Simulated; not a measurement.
## In2Si2O7 (C2/m): the host for defect calculations

Aim: the runs on the perfect crystal In2Si2O7 (C2/m) that a defect calculation needs first.

Method: plane-wave PAW DFT, PBEsol; relaxation of the defect-free supercell in its symmetry, in the first sound run; inputs show where later runs differ.

This is a report of a sequence of runs, with most program output left out.

## (1) The starting structure

The cell holds 44 atoms: 8 In, 8 Si and 28 O. Its edges and angles: a = 9.855 Å, b = 7.251 Å, c = 10.900 Å, α = 62.0°, β = 50.8°, γ = 77.5°.

## (2) Defect free supercell relaxed in its symmetry

This cell, the one that will hold the defects, is built from the relaxed host. Its coarser k-points can move the atoms a little, so it is relaxed from the symmetric sites, as the reference for the test of stability.

Contents of pristine.symmetric/input.yaml:

```yaml
crystal:
  lattice:
    - [-1.0404727708, 8.6492347704, 4.608446634]
    - [5.5926357278, 0.0, 4.6144771005]
    - [6.6331084986, 8.6492347704, 0.0060304665]
  atoms:
    - { symbol: In, position: [0.3462063595, 0.6537936405, 0.3462063595] }
    - { symbol: In, position: [0.3462063595, 0.6537936405, 0.8462063595] }
    - { symbol: In, position: [0.8462063595, 0.1537936405, 0.3462063595] }
    - { symbol: In, position: [0.8462063595, 0.1537936405, 0.8462063595] }
    - { symbol: In, position: [0.1537936405, 0.8462063595, 0.1537936405] }
    - { symbol: In, position: [0.1537936405, 0.8462063595, 0.6537936405] }
    - { symbol: In, position: [0.6537936405, 0.3462063595, 0.1537936405] }
    - { symbol: In, position: [0.6537936405, 0.3462063595, 0.6537936405] }
[... 32 atom lines left out ...]
    - { symbol: O, position: [0.1626896489, 0.5548187643, 0.3373103511] }
    - { symbol: O, position: [0.1626896489, 0.5548187643, 0.8373103511] }
    - { symbol: O, position: [0.6626896489, 0.0548187643, 0.3373103511] }
    - { symbol: O, position: [0.6626896489, 0.0548187643, 0.8373103511] }
basis:
  ecutwfc: 420
  xc_grid: 2
hamiltonian:
  xc: pbesol
kpoints:
  mp_grid: { grid: [1, 1, 1] }
scf:
  occupations: { method: fermi_dirac, width: 0.01 }
  max_iter: 100
  lower_state_search: "off"
output:
  forces: true
relax:
  f_tol: 0.015
  max_steps: 60
  escape_saddle: false
checkpoint:
  write: "../pristine.symmetric.run"
  compress: false
  write_wavefunctions: false
  write_every: 100000
```

Started as:

```bash
> dft run input.yaml --threads 4 --pin off --max-ram 9420MiB --backend cpu --events-out ev --progress --plain --runs-dir out
```

It took 5.8 s on 4 threads of Arm Neoverse V1, shared host; peak memory 0.69 GiB; 21 s of CPU time.

Relaxation path:

| step | energy less that of the first step (eV) | largest force component (eV/Å) |
| --- | --- | --- |
| 1 | 0.0000 | 0.1045 |
| 2 | -0.0041 | 0.0354 |
| 3 | -0.0049 | 0.0102 |

Forces are held to the 16 operations that the run works with; a distortion that breaks them can't arise in this run.

The atoms that moved most (Å):

| atom | dx | dy | dz | length |
| --- | --- | --- | --- | --- |
| O42 | 0.007 | 0.000 | -0.008 | 0.010 |
| O44 | 0.007 | 0.000 | -0.008 | 0.010 |
| O43 | 0.007 | 0.000 | -0.008 | 0.010 |
| O41 | 0.007 | 0.000 | -0.008 | 0.010 |
| O38 | -0.007 | 0.000 | 0.008 | 0.010 |
| O37 | -0.007 | 0.000 | 0.008 | 0.010 |
| O39 | -0.007 | 0.000 | 0.008 | 0.010 |
| O40 | -0.007 | 0.000 | 0.008 | 0.010 |

## (3) Defect free supercell relaxed from displaced atoms

This step: plane-wave PAW DFT, PBEsol; relaxation of the defect-free supercell from random displacements, a test of the host's stability.

pristine.rattled/input.yaml, as its differences from pristine.symmetric/input.yaml of step 2:

```diff
@@ -65,6 +65,6 @@
   f_tol: 0.015
-  max_steps: 60
-  escape_saddle: false
+  max_steps: 120
+  random_displacement: { amplitude: 0.06, seed: 4392 }
 checkpoint:
-  write: "../pristine.symmetric.run"
+  write: "../pristine.rattled.run"
   compress: false
```

Run time: 11 s. Hardware: 4 threads; peak memory 0.7 GiB.

Step by step:

| step | energy less that of the first step (eV) | largest force component (eV/Å) |
| --- | --- | --- |
| 1 | 0.0000 | 4.0087 |
| 2 | -1.5107 | 2.3689 |
| 3 | -2.1733 | 0.0970 |
| 4 | -2.1803 | 0.0073 |
| 5 | -2.1803 | 0.0072 |

The atoms that moved most (Å, from the sites as typed, ahead of the random displacement, the mean shift of all atoms taken out):

| atom | dx | dy | dz | length |
| --- | --- | --- | --- | --- |
| O38 | -0.008 | 0.000 | 0.008 | 0.011 |
| O44 | 0.007 | 0.000 | -0.008 | 0.011 |
| O39 | -0.007 | 0.000 | 0.008 | 0.010 |
| O41 | 0.007 | 0.000 | -0.008 | 0.010 |
| O40 | -0.006 | 0.000 | 0.008 | 0.010 |
| O43 | 0.006 | 0.000 | -0.007 | 0.010 |
| O42 | 0.006 | 0.000 | -0.007 | 0.010 |
| O37 | -0.006 | 0.000 | 0.007 | 0.009 |

The relaxation ends 50 meV an atom lower than the displaced start, with a largest force component of 0.0072 eV/Å.

## (4) Host on a dense mesh

This step: plane-wave PAW DFT, PBEsol; single point of the defect-free host, a test of the k-point sampling.

System of this step: In2Si2O7 (C2/m). It takes space group C2/m (No. 12, monoclinic). The conventional cell has a = 6.633 Å, b = 8.649 Å, c = 4.724 Å, α = 90.00°, β = 102.67°, γ = 90.00°. Nearest to In lie 6 O at 2.12 to 2.24 Å. Si has 4 O at 1.62 to 1.64 Å nearest. Nearest to O lie 1 Si at 1.64 Å and 2 In at 2.12 to 2.24 Å. Nearest to O lie 2 Si at 1.62 Å. Nearest to O lie 1 Si at 1.63 Å and 2 In at 2.15 Å. Farther neighbours and most contacts between anions are not listed.

Contents of dense/input.yaml:

```yaml
crystal:
  lattice:
    - [3.3165542493, -4.3246173852, 0.0030152332]
    - [3.3165542493, 4.3246173852, 0.0030152332]
    - [-1.0404727708, 0.0, 4.608446634]
  atoms:
    - { symbol: In, position: [0.3075872811, 0.6924127189, 0.0] }
    - { symbol: In, position: [0.6924127189, 0.3075872811, 0.0] }
    - { symbol: Si, position: [0.2216743399, 0.2216743399, 0.4097557015] }
    - { symbol: Si, position: [0.7783256601, 0.7783256601, 0.5902442985] }
    - { symbol: O, position: [0.9211007053, 0.6075293854, 0.7813927726] }
    - { symbol: O, position: [0.3924706146, 0.0788992947, 0.2186072274] }
    - { symbol: O, position: [0.0788992947, 0.3924706146, 0.2186072274] }
    - { symbol: O, position: [0.6075293854, 0.9211007053, 0.7813927726] }
    - { symbol: O, position: [0.0, 0.0, 0.5] }
    - { symbol: O, position: [0.6078708846, 0.6078708846, 0.2824915868] }
    - { symbol: O, position: [0.3921291154, 0.3921291154, 0.7175084132] }
basis:
  ecutwfc: 420
  xc_grid: 2
hamiltonian:
  xc: pbesol
kpoints:
  mp_grid: { grid: [6, 6, 6] }
scf:
  occupations: { method: fermi_dirac, width: 0.01 }
  max_iter: 100
  lower_state_search: "off"
checkpoint:
  write: "../dense.run"
  compress: false
  write_wavefunctions: false
  write_every: 100000
```

Elapsed: 5.7 s, on 4 threads; peak memory 0.66 GiB.

## (5) Defect free supercell at the zone centre

The supercell is run at the zone centre, to see how far that sampling misses the dense mesh.

System of this step: In2Si2O7 (C2/m). The cell holds 44 atoms: 8 In, 8 Si and 28 O. Cell: a = 9.855 Å, b = 7.251 Å, c = 10.900 Å, α = 62.0°, β = 50.8°, γ = 77.5°.

pristine.sampling_gamma/input.yaml, as its differences from pristine.rattled/input.yaml of step 3:

```diff
@@ -61,10 +61,4 @@
   lower_state_search: "off"
-output:
-  forces: true
-relax:
-  f_tol: 0.015
-  max_steps: 120
-  random_displacement: { amplitude: 0.06, seed: 4392 }
 checkpoint:
-  write: "../pristine.rattled.run"
+  write: "../pristine.sampling_gamma.run"
   compress: false
```

Run time: 2.5 s. Hardware: 4 threads; peak memory 0.72 GiB.

## (6) Outcome

```yaml
supercell_relaxed_in_its_symmetry_less_the_displaced_and_relaxed_one: 0.000 eV
energy_an_atom_at_the_zone_centre_alone_less_that_on_the_dense_mesh: 0.007 eV
```

**Reading.** Step 2: First to last step the energy falls by 0.005 eV; the largest move, 0.010 Å, is that of O42 and 7 other atoms alike. Step 3: The energy fell by 2.180 eV from the randomly displaced start; against the sites as typed, O38 ends farthest off, by 0.01 Å, once the mean shift is taken out. The displaced cell ends within 0.01 eV of the symmetric one relaxed in its symmetry, so no lower structure shows in this supercell. All at zero temperature.

[Logs are printed without paths, hosts, clocks, repeated set-up lines and the standing remarks that a program may print on its own settings, such as how far it seeks lower states.]

[Hosts, paths, dates, database ids (printed as entryN), source tags and the programs' standing remarks are cut or masked in the printed files.]

[Runs of the host that timed out are not shown.]

[For some hosts the program warned that the k-mesh of the response run may be too coarse for force constants and the static dielectric constant; such warnings are not always shown.]
